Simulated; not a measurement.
Computed results, one entry a study.

Glassy 69GeO2-31ZnO (mol %) (78 atoms): from LDA to hybrid functionals. The cell holds 78 atoms: 20 Ge, 9 Zn and 49 O. Cell: a = 10.468 Å, b = 10.468 Å, c = 10.468 Å, α = 90.0°, β = 90.0°, γ = 90.0°. 78 atoms (20 Ge, 9 Zn, 49 O) placed at random at 3.98 g/cm^3, melted at 4000 K for 10 ps at fixed volume with the Morse and Coulomb pair potential with partial charges (Pedone, Malavasi, Menziani, Cormack and Segre, J. Phys. Chem. B 110, 11780 (2006)). Quenched from 4000 K to 300 K at 20 K/ps and fixed volume, held 10 ps at zero pressure. The calculation used Kohn-Sham DFT, PBE, PAW (set soft_2), plane waves (and 6 further levels or steps), with cutoff 420 eV, 1×1×1 k-mesh, fixed occupations, threads 4, repeats 1×1×1, PAW set soft 2 in one of its runs. The free energy per atom is -1840.5108 eV/atom. The pressure is 6.927 GPa, the r.m.s. force component is 1.139 eV/Å and the spacing of highest filled and lowest empty level is 1.406 eV. The wall time of the 8 DFT runs is 17 min. It took 8 runs, 17 min in all on 4 threads of Intel Xeon 6975P-C (Granite Rapids), shared host (the runs of this entry). In order of size, the gap is 1.30 eV (LDA), 1.36 eV (PBEsol), 1.41 eV (PBE), 1.92 eV (r2SCAN), 3.12 eV (HSE06), 3.37 eV (B3LYP) and 3.87 eV (PBE0). Among the changes of functional, dispersion, potentials or spin set against this reference, functional HSE06 moves the forces most, by 207 meV/Å r.m.s. (18 %). One k-point samples the zone, so gaps and level spacings can miss the band edges. The highest filled and lowest empty levels differ by 1.41 eV (at Γ alone); a semilocal functional tends to put such gaps too low. In a disordered cell it changes from sample to sample, and tail or defect levels can set it. The pressure of 6.9 GPa is that of one thermal frame, in which the classical model's bond lengths enter as well as the volume, without the kinetic term.

[Hosts, paths, dates, database ids (printed as entryN), source tags and the programs' standing remarks are cut or masked in the printed files.]
